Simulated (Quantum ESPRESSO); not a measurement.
## ZrO2 (Cubic zirconia): a worked LO-TO splitting

Wanted: the LO mode of ZrO2 (Cubic zirconia) from the TO mode and the field response.

Calculated with Quantum ESPRESSO 7.5; DFT PBE, scalar-relativistic, plane waves, PseudoDojo norm-conserving pseudopotentials.

The database entry behind the starting cell differs from later determinations by our own check (about 0.5 % short), so it need not match the best structure at ambient conditions.

**1. The relaxed structure**

The structure is cubic, space group Fm-3m (No. 225). Conventional cell: a = 5.113 Å, b = 5.113 Å, c = 5.113 Å, α = 90.00°, β = 90.00°, γ = 90.00°. Nearest to Zr lie 8 O at 2.21 Å. Nearest to O lie 4 Zr at 2.21 Å. Farther neighbours and most contacts between anions are not listed.

Coordinates:

```
Zr O
1.0
    -2.55653    0.00000    2.55653
     0.00000    2.55653    2.55653
    -2.55653    2.55653    0.00000
Zr O
1 2
Direct
  0.00000 0.00000 0.00000
  0.75000 0.75000 0.75000
  0.25000 0.25000 0.25000
```

This is the cell after its relaxation at this level of theory, not the database cell from which that began.

**2. What the response run gave**

A linear-response run on the relaxed cell, with the response to an electric field; only its zone-centre results are used. Cutoff 92 Ry, k mesh 8×8×8.

The program printed:

```text
[banners, grids, parts of the stress and lines that vanish by symmetry left out]
Program PHONON v.7.5
     Reading xml data from directory:

[...]
Exchange-correlation= PBE
                           (   1   4   3   4   0   0   0)
[...]
kinetic-energy cut-off    =      92.0000  Ry
     charge density cut-off    =     368.0000  Ry
     convergence threshold     =      1.0E-18
[...]
Exchange-correlation= PBE
                           (   1   4   3   4   0   0   0)
[...]
q = (   0.0000000   0.0000000   0.0000000 )
     49 Sym.Ops. (with q -> -q+G )
     G cutoff =  435.1286  (  26813 G-vectors)     FFT grid: ( 45, 45, 45)
     number of k points=    29
[...]
Mode symmetry, O_h (m-3m)  point group:
[...]
Dielectric constant
[...]
End of electric fields calculation
          Dielectric constant in cartesian axis
          (       5.778572881      -0.000000000      -0.000000000 )
          (      -0.000000000       5.778572881       0.000000000 )
          (      -0.000000000       0.000000000       5.778572881 )
          Effective charges (d Force / dE) in cartesian axis without acoustic sum rule applied (asr)
           atom    1  Zr    Mean Z*:        5.74860
      Ex  (        5.74860        0.00000       -0.00000 )
      Ey  (        0.00000        5.74860       -0.00000 )
      Ez  (        0.00000       -0.00000        5.74860 )
           atom    2  O     Mean Z*:       -2.87414
      Ex  (       -2.87414        0.00000       -0.00000 )
      Ey  (        0.00000       -2.87414       -0.00000 )
      Ez  (       -0.00000        0.00000       -2.87414 )
           atom    3  O     Mean Z*:       -2.87414
      Ex  (       -2.87414       -0.00000       -0.00000 )
      Ey  (       -0.00000       -2.87414       -0.00000 )
      Ez  (       -0.00000       -0.00000       -2.87414 )
          Effective charges Sum: Mean:        0.00033
[...]
Effective charges (d Force / dE) in cartesian axis with asr applied:
           atom    1  Zr    Mean Z*:        5.74849
[...]
atom    2  O     Mean Z*:       -2.87425
[...]
atom    3  O     Mean Z*:       -2.87425
[...]
Representation #   1 modes #   1   2   3
[...]
End of self-consistent calculation
     Convergence has been achieved
     Representation #   2 modes #   4   5   6
[...]
End of self-consistent calculation
     Convergence has been achieved
     Representation #   3 modes #   7   8   9
[...]
End of self-consistent calculation
     Convergence has been achieved
[...]
Dielectric constant in cartesian axis
          (       5.778572881      -0.000000000      -0.000000000 )
          (      -0.000000000       5.778572881       0.000000000 )
          (      -0.000000000       0.000000000       5.778572881 )
          Effective charges (d Force / dE) in cartesian axis without acoustic sum rule applied (asr)
           atom    1  Zr    Mean Z*:        5.74860
      Ex  (        5.74860        0.00000       -0.00000 )
      Ey  (        0.00000        5.74860       -0.00000 )
      Ez  (        0.00000       -0.00000        5.74860 )
           atom    2  O     Mean Z*:       -2.87414
      Ex  (       -2.87414        0.00000       -0.00000 )
      Ey  (        0.00000       -2.87414       -0.00000 )
      Ez  (       -0.00000        0.00000       -2.87414 )
           atom    3  O     Mean Z*:       -2.87414
      Ex  (       -2.87414       -0.00000       -0.00000 )
      Ey  (       -0.00000       -2.87414       -0.00000 )
      Ez  (       -0.00000       -0.00000       -2.87414 )
          Effective charges Sum: Mean:        0.00033
[...]
Effective charges (d Force / dE) in cartesian axis with asr applied:
           atom    1  Zr    Mean Z*:        5.74849
[...]
atom    2  O     Mean Z*:       -2.87425
[...]
atom    3  O     Mean Z*:       -2.87425
[...]
q = (    0.000000000   0.000000000   0.000000000 )
[...]
freq (    1) =       0.012894 [THz] =       0.430107 [cm-1]
     freq (    2) =       0.012894 [THz] =       0.430107 [cm-1]
     freq (    3) =       0.012894 [THz] =       0.430107 [cm-1]
     freq (    4) =       6.574173 [THz] =     219.290819 [cm-1]
     freq (    5) =       6.574173 [THz] =     219.290819 [cm-1]
     freq (    6) =       6.574173 [THz] =     219.290819 [cm-1]
     freq (    7) =      16.503426 [THz] =     550.495038 [cm-1]
     freq (    8) =      16.503426 [THz] =     550.495038 [cm-1]
     freq (    9) =      16.503426 [THz] =     550.495038 [cm-1]
[...]
Mode symmetry, O_h (m-3m)  point group:
     freq (   1-   3) =          0.4  [cm-1]   --> T_1u G_15  G_4- I
     freq (   4-   6) =        219.3  [cm-1]   --> T_1u G_15  G_4- I
     freq (   7-   9) =        550.5  [cm-1]   --> T_2g G_25' G_5+ R

   JOB DONE.
```

```csv
quantity,value
cell volume Ω (Å³),33.418
mass of Zr (u),91.224
mass of O (u),15.999
"Born charge of Zr, raw (e)",5.749
"Born charge of O, raw (e)",-2.874
ε∞,5.779
ω(TO) after the sum rule (cm⁻¹),219.3
```

**3. The calculation**

The charges must sum to zero over the cell; taking off their mean, 0.000 e, leaves Z* = 5.748 e on Zr. In the polar mode Zr moves against the two O, so the reduced mass is μ = 91.22 × 32.00 / 123.22 = 23.689 u.

A longitudinal wave builds up a field that adds to the restoring force: ω(LO)² = ω(TO)² + 4π Z*² / (μ Ω ε∞), in Hartree atomic units. With μ = 43182 electron masses and Ω = 225.52 bohr³ the second term is 7.3792e-06 Ha², or 355449 cm⁻² (1 Ha = 219474.6 cm⁻¹).

So ω(LO) = √(48092 + 355449) = 635.2 cm⁻¹, and by the Lyddane-Sachs-Teller relation ε₀ = ε∞ (ω(LO)/ω(TO))² = 48.49.

**4. Check against the program**

The analysis program adds the same non-analytic term to the full matrix, here for q along (1 0 0).

The program printed:

```text
[banners, grids, parts of the stress and lines that vanish by symmetry left out]
[banner, memory and clock lines left out]
Program DYNMAT v.7.5

     Reading Dynamical Matrix from file g.dyn
     ...Force constants read
     ...epsilon and Z* read

     Polarizability (A^3 units)
     multiply by 0.385675 for Clausius-Mossotti correction
        12.707823   -0.000000   -0.000000
        -0.000000   12.707823    0.000000
        -0.000000    0.000000   12.707823

     IR activities are in (D/A)^2/amu units

# mode   [cm-1]    [THz]      IR
    1     -0.00   -0.0000    0.0000
    2      0.00    0.0000    0.0000
[...]
8    550.50   16.5036    0.0000
    9    635.25   19.0444   32.1835

[end of the log left out, with the tail of the file of modes that dynmat.x writes under the same name]
```

ε₀ comes from the program's run without a direction of q.

```csv
quantity,by hand,program
ω(LO) (cm⁻¹),635.2,635.2
ε₀,48.49,48.49
```

**5. What came out**

```json
{"TO mode": "219.3 cm⁻¹", "LO mode": "635.2 cm⁻¹", "static dielectric constant": "48.49"}
```

The LO mode of ZrO2 (Cubic zirconia) lies at 635 cm⁻¹, 416 cm⁻¹ above the TO mode; the formula meets the program within 0.1 cm⁻¹, as it must for a cubic crystal with one polar mode. ω(LO)² − ω(TO)² goes with Z*²/ε∞: an error of 5 % in ε∞ would move the LO mode by 13.5 cm⁻¹, and semilocal functionals tend to overestimate ε∞. These are harmonic values at zero temperature, at the volume of this functional, for the structure held cubic; stability elsewhere in the zone is no part of this calculation.

Measured cost of this study's runs, whether or not they are used above (PBE, ZrO2, 3 atoms, k-mesh 8×8×8, cutoff 92 Ry), on shared hosts:

| program | run | hardware | runs | wall time |
| --- | --- | --- | --- | --- |
| Quantum ESPRESSO's pw.x | SCF | 4 MPI ranks of Intel Xeon Platinum 8375C at 2.90GHz (Ice Lake) | 1 | 11 s |
| Quantum ESPRESSO's ph.x | phonons by linear response | 4 MPI ranks of Intel Xeon Platinum 8375C at 2.90GHz (Ice Lake) | 1 | 3.2 min |
| Quantum ESPRESSO's dynmat.x | zone-centre modes, IR and Raman | 1 thread of Intel Xeon Platinum 8375C at 2.90GHz (Ice Lake) | 2 | 0.57 to 0.59 s each |

Each time is that of one step. Some steps read the files of earlier runs, which need not all be listed here.

[Host names and launcher messages were left out of these logs when they were recorded.]

[Logs are printed without paths, hosts, clocks, repeated set-up lines and the standing remarks that a program may print on its own settings, such as how far it seeks lower states.]

[Hosts, paths, dates, database ids (printed as entryN), source tags and the programs' standing remarks are cut or masked in the printed files.]
